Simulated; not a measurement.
# Charge state +1 of H_i (8-fold void) in SiO2 (P3_121), part 2 of 2

How does the lattice of SiO2 (P3_121) respond to H_i (8-fold void) at charge +1, and which states lie at the filling edge? The model is a cell of 72 host atoms with 1 H put in.

Plane-wave PAW DFT, r2SCAN; relaxation and single points of a defect supercell at fixed charge in a uniform background.

So far: Set-up; Relaxation, r2SCAN.

**2. Relaxation, r2SCAN (continued)**

Level of this step: plane-wave PAW DFT, r2SCAN; relaxation of all atoms of a defect supercell at fixed charge in a uniform background; PAW set soft_1.

The steps of the relaxation:

| step | energy less that of the first step (eV) | largest force component (eV/Å) |
| --- | --- | --- |
| 1 | 0.0000 | 3.9828 |
| 2 | -2.0440 | 2.8995 |
| 3 | -3.7009 | 1.5333 |
| 4 | -4.3879 | 2.1040 |
| 5 | -5.4898 | 2.7588 |
| 6 | -6.6783 | 0.7120 |
| 7 | -6.9229 | 0.6960 |
| 8 | -7.0528 | 0.4205 |
| 9 | -7.0858 | 0.2596 |
| 10 | -7.1013 | 0.2764 |
| 11 | -7.1059 | 0.1108 |
| 12 | -7.1067 | 0.0851 |
| 13 | -7.1074 | 0.0642 |
| 14 | -7.1077 | 0.0227 |
| 15 | -7.1078 | 0.0034 |

The atoms that moved most (Å, from the sites as typed, ahead of the random displacement, the mean shift of all atoms taken out):

| atom | dx | dy | dz | length |
| --- | --- | --- | --- | --- |
| H73 | -0.737 | 1.209 | -0.551 | 1.520 |
| O6 | 0.056 | -0.108 | -0.174 | 0.213 |
| O54 | 0.055 | -0.072 | 0.187 | 0.208 |
| Si37 | -0.133 | -0.104 | 0.066 | 0.181 |
| O43 | -0.068 | -0.123 | 0.006 | 0.141 |
| O45 | -0.011 | 0.069 | -0.113 | 0.133 |
| O15 | -0.038 | 0.056 | 0.113 | 0.132 |
| O26 | 0.006 | -0.086 | 0.093 | 0.126 |

The largest force component ends at 0.0034 eV/Å, within the tolerance of 0.02 eV/Å. The energy fell by 7.11 eV, counted from the randomly displaced start.

Neighbours of H73 at the end:

| atom | distance (Å) |
| --- | --- |
| O54 | 0.986 |
| O6 | 2.022 |
| Si37 | 2.239 |
| Si11 | 2.340 |
| O13 | 2.583 |
| Si21 | 2.627 |
| O5 | 2.691 |
| O41 | 2.743 |
| O43 | 2.749 |

Among the atoms that came to bonding distance: O54–H73 0.99 Å (from 2.26).

**3. Levels and charges at this geometry**

Defect states can disperse in a cell of this size, so the energy is taken again at a 2×2×2 shifted mesh, on the relaxed structure. This run also reports how far each state near the gap is spread.

The sampling is now a 2×2×2 shifted mesh.

File qp1.point/input.yaml:

```yaml
crystal:
  checkpoint: "../qp1.relax.run"
  host: checkpoint
total_charge: 1
basis:
  ecutwfc: 500
  xc_grid: 2
hamiltonian:
  xc: r2scan
  pseudopotentials: { kind: paw, paw: { folder: soft_1 } }
kpoints:
  mp_grid: { grid: [2, 2, 2], shift: [0.5, 0.5, 0.5] }
scf:
  occupations: { method: fermi_dirac, width: 0.01 }
  max_iter: 100
output:
  forces: true
  eigenvalues: true
  charged_corrections:
    epsilon: [2.49, 2.49, 2.52]
    static_epsilon: [4.64, 4.64, 4.86]
    defect_position: [1.0, 0.173454, 0.083333]
  eigenstates: { localisation: true }
  populations: true
  band_densities: [{ bands: [v1, v1] }, { bands: [c1, c1] }]
  write_density: true
  write_potential: true
  volumetric_format: npy
  elf: true
checkpoint:
  read: "../qp1.relax.run"
  write: "../qp1.point.run"
  compress: false
  write_wavefunctions: false
  write_every: 100000
```

Started as:

```bash
dft run input.yaml --threads 4 --pin off --max-ram 15073MiB --backend cpu --events-out ev --progress --plain --runs-dir out
```

Numbers of over 12 decimals in the logs are rounded to 6 here.

The log of the run:

```text
[...]
crystal.checkpoint: the structure is that of <dir>, a `relax` run, at its step 15: its result, under r2scan at a charge of 1 e; 73 atoms read, 0 with a starting moment; crystal.structure_sha256 for this input is
[...]
Crystal: 73 atoms, lattice volume = 908.797 Å³
Basis set: ecut = 500 eV, 23025 PW (Γ), exchange–correlation on 144×144×160 points (8 copies of the dense FFT grid, shifted against one another)
Bands: 265, of which v1, the nominal top of the filled ones, is band 192 counted from 1 (191 counted from 0)
Symmetry: 1 space group operations
[...]
k-points: 4 of 8 (time reversal used)
[...]
Stability of the state it starts from, as read at its close in the unpolarized treatment: not read negative (Ritz values of 1 − χ₀K, real part plus size of imaginary part, from 0.96 to 1.3, by its mixing steps under no symmetry)
[...]
SCF iter   4: F=-42742.548013 eV  HF=-42742.548013 eV  |F-HF|=8.85e-9  |Δ(HF+E_count)|=   6.72e-8  Δρ=1.76e-6  dr2=2.76e-8  dr2_τ=1.09e-9  ethr=2.60e-11  ⟨swp⟩=12.5  Hψ=8951  notcnv=0
SCF 1 converged in 4 iterations: F = -42742.548013 eV  dr2 = 2.76e-8
[...]
SCF converged after 4 iterations
Free energy (F): -42742.548013 eV
[...]
Internal energy: -42742.548013 eV  (E = F + TS)
E sigma→0 (E₀):  -42742.548013 eV
Fermi energy:    5.463880 eV
[...]
--- Forces (eV/Å), atoms counted from 1 ---
  atom   1  Si    -0.00059685    -0.00068314     0.00260092
  atom   2  Si    -0.00218800    -0.00212207    -0.00494776
  [... 3 atoms left out ...]
  atom   6  O     -0.00041427     0.00796464     0.00085153
  atom   7  O     -0.00370277     0.00150143    -0.00502241
  [... 5 atoms left out ...]
  atom  13  O      0.00115990    -0.00159957     0.00268841
  [... 25 atoms left out ...]
  atom  39  Si    -0.00088637     0.00042278    -0.00058623
  [... 4 atoms left out ...]
  atom  44  O      0.00655783     0.00250670     0.00118223
  [... 9 atoms left out ...]
  atom  54  O      0.00142586     0.00049096     0.00343798
  [... 4 atoms left out ...]
  atom  59  O      0.00118678    -0.00192066    -0.00125000
  [... 13 atoms left out ...]
  atom  73  H      0.00068353    -0.00066754    -0.00238956
  max |Σ_I F_I| component: 2.07e-3 eV/Å
[...]
F Makov-Payne    = n/a  (the rows are of the electrons' constant alone; dft place-levels tells what screens the charge)
[...]
--- Band table (eV) ---
[...]
[... further k-points left out ...]
--- Löwdin populations: 73 sites ---
  site symbol       q [e]
     0     Si      2.1969
     1     Si      2.1948
  [... 3 atoms left out ...]
     5      O      6.7979
     6      O      6.7874
  [... 5 atoms left out ...]
    12      O      6.7818
  [... 25 atoms left out ...]
    38     Si      2.1944
  [... 4 atoms left out ...]
    43      O      6.7856
  [... 9 atoms left out ...]
    53      O      6.6489
  [... 4 atoms left out ...]
    58      O      6.7914
  [... 13 atoms left out ...]
    72      H      0.5673
  spilling = 0.013553 (of n_electrons = 384.000000)
--- Band densities, each state counted as filled ---
  window                                       electrons  max residual (eV)  cut levels
  bands: [v1, v1]                               2.000000             3.1e-9           0
  bands: [c1, c1]                               2.000000             7.6e-5           0
```

It took 1.9 min on 4 threads of Arm Neoverse V1, shared host; peak memory 5.4 GiB.

Under r2SCAN at a 2×2×2 shifted mesh the largest force component on this structure is 0.01 eV/Å.

From eigenstates.tsv, first k-point; energies on the run's zero. The participation number counts the atoms that a state is spread over, of 73; bands count from 0.

| spin | band | energy (eV) | occupation | participation | largest share on | share |
| --- | --- | --- | --- | --- | --- | --- |
| both | 186 | 1.940 | 2.00 | 39.8 | O23 | 0.05 |
| both | 187 | 1.962 | 2.00 | 33.7 | O27 | 0.06 |
| both | 188 | 1.992 | 2.00 | 29.0 | O32 | 0.07 |
| both | 189 | 2.019 | 2.00 | 32.4 | O4 | 0.06 |
| both | 190 | 2.072 | 2.00 | 29.4 | O50 | 0.07 |
| both | 191 | 2.093 | 2.00 | 27.0 | O24 | 0.07 |
| both | 192 | 9.167 | 0.00 | 29.1 | H73 | 0.12 |
| both | 193 | 9.854 | 0.00 | 46.7 | H73 | 0.07 |
| both | 194 | 10.153 | 0.00 | 50.8 | O18 | 0.04 |
| both | 195 | 10.349 | 0.00 | 53.9 | O45 | 0.03 |
| both | 196 | 10.750 | 0.00 | 51.3 | O27 | 0.04 |

Under r2SCAN at the first k-point of a 2×2×2 shifted mesh, the highest filled state is spread over 27 of 73 atoms, and the lowest empty one, 7.07 eV above it, is spread over 29 of 73 atoms.

Löwdin populations of the atoms near the centre, and their excess over far atoms of the same element, which can also hold differences between inequivalent host sites (the log counts sites from 0):

| atom | distance from the centre (Å) | electrons | excess |
| --- | --- | --- | --- |
| H73 | 1.52 | 0.567 | - |
| O6 | 2.06 | 6.798 | 0.011 |
| O54 | 2.07 | 6.649 | -0.138 |
| O59 | 2.30 | 6.791 | 0.004 |
| O7 | 2.33 | 6.787 | 0.000 |
| O13 | 2.35 | 6.782 | -0.006 |
| O44 | 2.41 | 6.786 | -0.002 |
| Si1 | 2.55 | 2.197 | 0.004 |

Smooth density of the highest filled band in the bc plane at fractional x = 0.000, through the centre, with atoms of Si and H within 0.45 Å of it.

Ten steps, logarithmic in the rise over the least value, from '0' (0.00 × 1e-2 Å⁻³) to '9' (2.77 × 1e-2 Å⁻³), each cell a mean:
```
0000000000000000011047997410
0000000000000000112125776420
0000000000000000011101244310
0000000000000000011101232100
0000000000000001232100133210
0000000011100012343211356420
0000000123210001232124666420
0000000012100000111124664210
0000000000000000000012332100
0000000000000110000000000000
0000000000000010000012332000
0000000123210000000135664200
0001100245420000011147886431
0012210244431000122135677642
0012320012321000122200267531
0011110001110000001100122200
0000000000000000001101355420
0000000002210000112124467642
0000000014420000011157986531
0000000013320000000157986310
0000000001100000000135664100
0000000000000000000001211000
0000000000000000000013443100
0000000000000000000036786410
```
Columns run along b (9.8 Å), rows up along c (10.8 Å). Atoms in or near the plane, at fractional coordinates: Si at (0.23, 0.33), Si at (0.23, 0.83), Si at (0.73, 0.33), Si at (0.73, 0.84), H at (0.31, 0.03).

Smooth density of the lowest empty band in the bc plane at fractional x = 0.000, through the centre, with atoms of Si and H within 0.45 Å of it.

Ten steps, logarithmic in the rise over the least value, from '_' (0.01 × 1e-2 Å⁻³) to '@' (8.63 × 1e-2 Å⁻³), each cell a mean:
```
::::----====--..++**--..--==----::::::....__________..::
::::::--==++==--==++::..------::::........____..____..::
::::----==++++****==----------::..........__________..::
::::----====++**##**++==----::::......................::
::------============--::::::::............________....::
::------======::..--..__..::::............__________..::
::::------==--....--..__..................____..____....
::::::--------::______....................__________....
..::::--------::::::::::::..................______......
....::::--------::::::::::..............................
......::::--::::::::::::......................____......
......::::::::....__......................____________..
..........::..____________..............______________..
..............____::..____......____......____________..
..........::....________........____......____________..
........::::::::----::::::::..............__....____....
......::::::::--====--::::::::............__________....
......::::--::..........::::::............____________..
..::::::::::....====..__::::::::..........____..______..
::::::------::..--==....::--::::::::::....__________....
::::----====================--::::::::::....______......
::::--==++****##%%%%##**++==----::::::::::..............
::::--==++**##%%@@@@%%##++++==----::::::::..............
::::--==++++++**####**++++====--::::::::..__________..::
```
Columns run along b (9.8 Å), rows up along c (10.8 Å). Atoms in or near the plane, at fractional coordinates: Si at (0.23, 0.33), Si at (0.23, 0.83), Si at (0.73, 0.33), Si at (0.73, 0.84), H at (0.31, 0.03).

ELF in the bc plane at fractional x = 0.000, through the centre, with atoms of Si and H within 0.45 Å of it. It is the smooth field of the valence electrons, not physical close to the nuclei.

Ten even steps from '0' (0.00) to '9' (0.94), each cell a mean:
```
0001102578862000011026898730
0013312688862000233126888740
0012321466420000123214776420
0001112222100000011132221000
0012321256642000123112453200
0024422588874000244226888630
0012212588985000122126888740
0000001478862000000015788620
0000000134310000000002443100
0000000000000000000000000000
0000000001100000000000111000
0000000256631000000014676410
0001101478873000011016888730
0024422588885000233226888740
0023431478763000234214776520
0001212234320000012122221000
0001112233100000012112453100
0012312688641000133226888630
0012113788873000122126888740
0000003788862000000015888620
0000001466520000000002454200
0000000011000000000000000000
0000000488510000000000121000
0000001699840000000014676410
```
Columns run along b (9.8 Å), rows up along c (10.8 Å). Atoms in or near the plane, at fractional coordinates: Si at (0.23, 0.33), Si at (0.23, 0.83), Si at (0.73, 0.33), Si at (0.73, 0.84), H at (0.31, 0.03).

From the caveats of place-levels on the r2SCAN run of this state at a 2×2×2 shifted mesh, each cut to its opening words:

- charge +1: it parts from the run at its places by a charge that spreads by about 2.5 Å along one vector (1.5 Å or more is wide), by its potential at epsilon [2.49, 2.49, [...]
- charge +1: its displacements don't fall off away from the defect: farther atoms stand 0.07 Å off the host's places

**4. What came out**

| Item | Value |
| --- | --- |
| charge | +1 |
| total moment | none, the run has no spin polarisation |
| energy gained in the first finished relaxation of this state as set up | 7.11 eV, from the start as set up |
| largest displacement from the places given at the start | 1.52 Å |
| neighbours of H73 | O 0.99, O 2.02, Si 2.24, Si 2.34, O 2.58, Si 2.63 Å |
| highest filled state at the first k-point | spread over 27 of 73 atoms |
| lowest empty state at the first k-point | 7.07 eV above it, spread over 29 of 73 atoms |

**Reading.** At charge +1 the cell relaxes by 7.11 eV from its start (a figure that depends in part on that start) in its first finished relaxation; after the last one (r2SCAN) atoms stand up to 1.52 Å from the places given at the start; at the first k-point the highest filled state is spread over 27 of 73 atoms and the lowest empty one lies 7.07 eV above it. place-levels (r2SCAN) holds charge +1 at 0 μB, and puts (+1/0) at 4.39 eV (no change of the lowest state) above the valence top, with a gap of 6.60 eV. The energy fell by 7.108 eV from the randomly displaced start; against the sites as typed, H73 ends farthest off, by 1.52 Å, once the mean shift is taken out. H73 ends 1.52 Å from where it was put, so the defect's name tells the start alone. Against a neutral run at the same places, place-levels reads the difference in charge as wide (2.49 Å where it is widest against the cell, wide from 1.48 Å); the carrier so read can be that of either run. Keep in mind: r2SCAN makes the gap too small and tends to spread out bound carriers.

[Logs are printed without paths, hosts, clocks, repeated set-up lines and the standing remarks that a program may print on its own settings, such as how far it seeks lower states.]

[Hosts, paths, dates, database ids (printed as entryN), source tags and the programs' standing remarks are cut or masked in the printed files.]

[A defect's name tells the site on which it was built; relaxed atoms can leave that site.]

[For some hosts the program warned that the k-mesh of the response run may be too coarse for force constants and the static dielectric constant; such warnings are not shown here.]
